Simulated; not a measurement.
# One crystal, many levels of theory: LaBiS2O (P4/nmm), part 2 of 2

Wanted: a ladder of band gaps for LaBiS2O (P4/nmm), from density functionals to G0W0.

Density functionals, hybrids and G0W0, plane waves, PAW. Known limits of the many-body steps: finite bands, screening cutoff and k mesh; no spin-orbit coupling in G0W0; large ε∞ on the G0W0 mesh; crude mesh.

So far. Step 4 (HSE06 on the 4×4×2 mesh): Over mesh and listed points the gap is 1.337 eV, from k = (0.000, 0.450, 0.000) to k = (0.000, 0.500, 0.000). The least direct gap found is 1.359 eV, at k = (0.000, 0.450, 0.000). On the 4×4×2 mesh alone the same run gives 1.363 eV, so that mesh misses an edge of HSE06: 1.363 − 1.337 = +0.026 eV. HSE06 against r2SCAN: 1.337 − 1.109 = +0.228 eV.

In doubt: masses and optical values from hybrid runs of this build are listed as unsure (step 6), which bears on the screening that GW takes from such a start.

### Step 6. G0W0@HSE06, 4×4×2 mesh, 443 empty bands, screening to 90 eV, PAW set soft_1 files

This step: G0W0 on HSE06, plane waves, PAW; PAW set soft_1.

Input file input.yaml:

```yaml
crystal:
  lattice:
    - [4.0646, 0.0, 0.0]
    - [0.0, 4.0646, 0.0]
    - [0.0, 0.0, 13.8614]
  atoms:
    - { symbol: La, position: [0.5, 0.0, 0.589244592] }
    - { symbol: La, position: [0.0, 0.5, 0.410755408] }
    - { symbol: Bi, position: [0.0, 0.5, 0.8700583546] }
    - { symbol: Bi, position: [0.5, 0.0, 0.1299416454] }
    - { symbol: S, position: [0.5, 0.0, 0.8884344053] }
    - { symbol: S, position: [0.0, 0.5, 0.1115655947] }
    - { symbol: S, position: [0.0, 0.5, 0.6909732264] }
    - { symbol: S, position: [0.5, 0.0, 0.3090267736] }
    - { symbol: O, position: [0.0, 0.0, 0.5] }
    - { symbol: O, position: [0.5, 0.5, 0.5] }
kpoints:
  mp_grid: { grid: [4, 4, 2] }
hamiltonian:
  xc: hse06
  pseudopotentials: { kind: paw, paw: { folder: soft_1 } }
scf:
  occupations: { method: fixed }
gw:
  n_empty_bands: 443
  ecut_chi: 90
  qp_bands: [v3, c3]
  qp_kpoints: band_edges
  screening: { model: contour_deformation }
```

The run is started by

```sh
$ dft run input.yaml --threads 24 --pin off --max-ram 82944MiB --backend cuda --events-out ev --progress --plain --runs-dir out --devices 1 --max-vram 78GiB
```

Numbers of over 12 decimals in the logs are rounded to 6 here.

Log:

```text
GPUs: using 1 of 1 available (devices: 1).
[...]
Crystal: 10 atoms, lattice volume = 229.004 Å³
Basis set: ecut = 420 eV, 4479 PW (Γ)
Bands: 54, of which v1, the nominal top of the filled ones, is band 44 counted from 1 (43 counted from 0)
Symmetry: 16 space group operations
[...]
k-points: 12 of 32
[...]
0    47     12.2841    -9.3811    -3.7982   -13.4321  0.7733    12.5388    12.5369  root
     1    42      7.1122   -19.4509     2.2370   -17.3765  0.7538     7.2743     7.2748  root
     1    43      7.1858   -20.1968     2.8635   -17.4933  0.7473     7.3452     7.3458  root
[...]
7    44      7.0076   -18.1320     1.7979   -16.4394  0.7560     7.1127     7.1130  root
     7    45      9.7151   -10.1739    -3.2448   -13.5705  0.7769     9.8674     9.8668  root
     7    46      9.9473   -10.6622    -3.2223   -14.0574  0.7713    10.1210    10.1202  root
     7    47     11.9256    -8.8261    -3.7458   -12.7601  0.7792    12.1146    12.1137  root
```

Elapsed: 37 s, on 1 × NVIDIA GB200 (shared by 2 runs) with 24 threads of Arm Neoverse V2, shared host; peak memory 2.6 GiB; 92 s of CPU time.

Numbers from this step:

| Property | Result |
| --- | --- |
| bands summed | 487 |
| RPA ε∞ on this mesh (eigenvalues) | 5.573, 15.42, 15.42 |
| plane waves in the screening matrix | 433 |
| G0W0 gap over the corrected points | 1.398 eV |
| k of the valence top | 0, -0.5, 0 |
| k of the conduction bottom | 0, -0.5, 0 |
| starting gap on the mesh | 1.363 eV |
| Z at the valence top | 0.7625 |
| Z at the conduction bottom | 0.7816 |
| least direct G0W0 gap over the corrected points | 1.398 eV |

Over 7 of 12 irreducible mesh points the G0W0 gap is 1.398 eV, direct, at k = (0.000, -0.500, 0.000). The HSE06 gap of this run on the mesh is 1.363 eV. The two states that bound the G0W0 gap lie that far apart at the start, so the correction of the gap is 1.398 − 1.363 = +0.035 eV. G0W0@HSE06 against G0W0@r2SCAN with 487 bands (a further run, in the table below): 1.398 − 1.303 = +0.095 eV. The runs also differ in plane-wave cutoff (500 eV and 420 eV), so how much of this comes from the start alone is not known. The program's warnings for this run: metallic iterate.

### Step 7. The ladder

Each gap is the least one over the points named; times are wall times on shared hosts, not benchmarks. A G0W0 time includes the run's own self-consistent start. Runs with listed points see these and the mesh alone, so an edge that moves elsewhere is missed. Rows marked * are further runs, not shown as steps, whose inputs differ from the G0W0 step on the same start in the columns given; solver thresholds can differ too. Symmetry makes (0.000, 0.500, 0.000) and (0.000, -0.500, 0.000) one point.

| level | mesh | files, cutoff | bands summed, screening | points | gap (eV) | valence top | conduction bottom | least direct gap (eV) | time |
| --- | --- | --- | --- | --- | --- | --- | --- | --- | --- |
| r2SCAN | 6×6×2 | soft_1 PAW, 500 eV | - | mesh and path | 1.109 | (0.000, 0.450, 0.000) | (0.000, 0.500, 0.000) | 1.127 | 4 s |
| r2SCAN+SOC | 6×6×2 | soft_1 PAW, 500 eV | - | mesh and listed points | 0.566 | (0.000, 0.450, 0.000) | (0.000, 0.450, 0.000) | 0.566 | 3.2 s |
| HSE06 | 4×4×2 | soft_1 PAW, 420 eV | - | mesh and listed points | 1.337 | (0.000, 0.450, 0.000) | (0.000, 0.500, 0.000) | 1.359 | 12 s |
| G0W0@r2SCAN* | 4×4×2 | soft_1 PAW, 500 eV | 200, 45 eV | 8 of 12 irreducible mesh points | 1.213 | (0.000, -0.500, 0.000) | (0.000, -0.500, 0.000) | 1.213 | 4.3 s |
| G0W0@r2SCAN* | 4×4×2 | soft_1 PAW, 500 eV | 487, 90 eV | 8 of 12 irreducible mesh points | 1.303 | (0.000, -0.500, 0.000) | (0.000, -0.500, 0.000) | 1.303 | 8.2 s |
| G0W0@r2SCAN | 4×4×2 | soft_1 PAW, 500 eV | 999, 150 eV | 8 of 12 irreducible mesh points | 1.382 | (0.000, -0.500, 0.000) | (0.000, -0.500, 0.000) | 1.382 | 36 s |
| G0W0@r2SCAN* | 2×2×1 | soft_1 PAW, 500 eV | 487, 90 eV | all 3 irreducible mesh points | 0.968 | (0.000, -0.500, 0.000) | (0.000, -0.500, 0.000) | 0.968 | 2.9 s |
| G0W0@HSE06 | 4×4×2 | soft_1 PAW, 420 eV | 487, 90 eV | 7 of 12 irreducible mesh points | 1.398 | (0.000, -0.500, 0.000) | (0.000, -0.500, 0.000) | 1.398 | 37 s |

### Step 8. What came out

- r2SCAN, over mesh and path: 1.109 eV
- r2SCAN+SOC, over mesh and listed points: 0.566 eV
- HSE06, over mesh and listed points: 1.337 eV
- G0W0@r2SCAN (999 bands, 4×4×2), over 8 of 12 irreducible mesh points: 1.382 eV
- G0W0@HSE06, over 7 of 12 irreducible mesh points: 1.398 eV
- known limits: finite bands, screening cutoff and k mesh; no spin-orbit coupling in G0W0; large ε∞ on the G0W0 mesh; crude mesh

The rows run from 0.566 eV (r2SCAN+SOC) to 1.398 eV (G0W0@HSE06). They differ in mesh, plane-wave cutoff, bands and screening cutoff of G0W0 and the points over which the gap was sought as well as in level, so only pairs that share these are like for like. No two rows share mesh, files, cutoffs and edge points. G0W0@r2SCAN (999 bands, 4×4×2) moves the gap of its own start on the mesh by 1.382 − 1.137 = +0.245 eV, between the same two levels. Over mesh and path, r2SCAN puts the valence top at k = (0.000, 0.450, 0.000), where no G0W0 correction was computed. The G0W0 gap over the whole zone is therefore not known from this run; at its settings it can only be equal to or under the 1.382 eV found, and no correction is carried over from another point. For the start itself the gap is 1.109 eV over mesh and path and 1.137 eV on the mesh of the G0W0 run, in runs that differ in mesh (6×6×2 and 4×4×2). G0W0@HSE06 moves the gap of its own start on the mesh by 1.398 − 1.363 = +0.035 eV, between the same two levels. Over mesh and listed points, HSE06 puts the valence top at k = (0.000, 0.450, 0.000), where no G0W0 correction was computed. The G0W0 gap over the whole zone is therefore not known from this run; at its settings it can only be equal to or under the 1.398 eV found, and no correction is carried over from another point. For the start itself the gap is 1.337 eV over mesh and listed points and 1.363 eV on the mesh of the G0W0 run. What spin-orbit coupling does to the G0W0 levels was not computed, so no sum with the G0W0 gap is formed. For G0W0@r2SCAN: from 200 bands and 45 eV to 999 bands and 150 eV the gap moves by 1.382 − 1.213 = +0.169 eV (rung by rung 1.213, 1.303, 1.382 eV); bands and screening cutoff rise together, so their parts are not told apart. A line in one over the bands through the two highest rungs gives 1.382 + (1.382 − 1.303) × 487 / (999 − 487) = 1.457 eV, and through the pair below 1.303 + (1.303 − 1.213) × 200 / (487 − 200) = 1.366 eV. The two differ by 0.091 eV, not under the 0.030 eV asked, so the law does not hold well over these rungs and the limit is not known. The other G0W0 rows are shown at one basis each (487 bands), so their distance from the limit is not known here. With the 2×2×1 mesh in place of the 4×4×2 mesh and all else as in the G0W0@r2SCAN row with 487 bands, the gap differs by 0.968 − 1.303 = −0.335 eV, and that of the start by 1.059 − 1.137 = −0.078 eV. For G0W0@r2SCAN (999 bands, 4×4×2): the program marks 1 of the 48 corrected levels as in doubt (energies apart, Σc rises), neither edge state among them. For G0W0@HSE06: the program's warnings for this run: metallic iterate. The G0W0 runs are scalar-relativistic. The cell holds La; where the f levels lie against the gap was not analysed here. The largest eigenvalue of the RPA ε∞ is large: 65 in G0W0@r2SCAN (2×2×1, 487 bands). A perturbation-theory run of this series on r2SCAN, not shown as a step (6×6×2 (response on 576 points) mesh, soft_1 PAW), gives 6.8 and 13.8 (stated error 0.1), so a mesh with so large a value overstates the long-range screening, which bears on the G0W0 gap by an amount not known here. G0W0 is shown with one set of atomic data (soft_1 PAW), so the error from the files is not known here. The 2×2×1 mesh is crude for this cell: the images of its supercell lie only 8 Å apart.

[Paths, hosts, dates, memory and timing lines, banners, echoed tables and standing remarks are left out of the program output.]

[Logs are printed without paths, hosts, clocks, repeated set-up lines and the standing remarks that a program may print on its own settings, such as how far it seeks lower states.]

[Runs of the session that timed out or met a known fault of the program may be left out.]

[Cells called generated may have been cut or substituted from an entry of the Crystallography Open Database or the Materials Project.]

[Hosts, paths, dates, database ids (printed as entryN), source tags and the programs' standing remarks are cut or masked in the printed files.]

[Where an RPA ε∞ is given, it is that of the G0W0 mesh and is not shown converged in it. Names of k-points follow the symmetry that the program found, which can be lower than the space group named. Band edges on a path are those of the sampled points; other points can move an edge, and change direct to indirect where valleys lie close.]

[Hybrid gaps are those of their k-mesh and are not shown converged in it.]
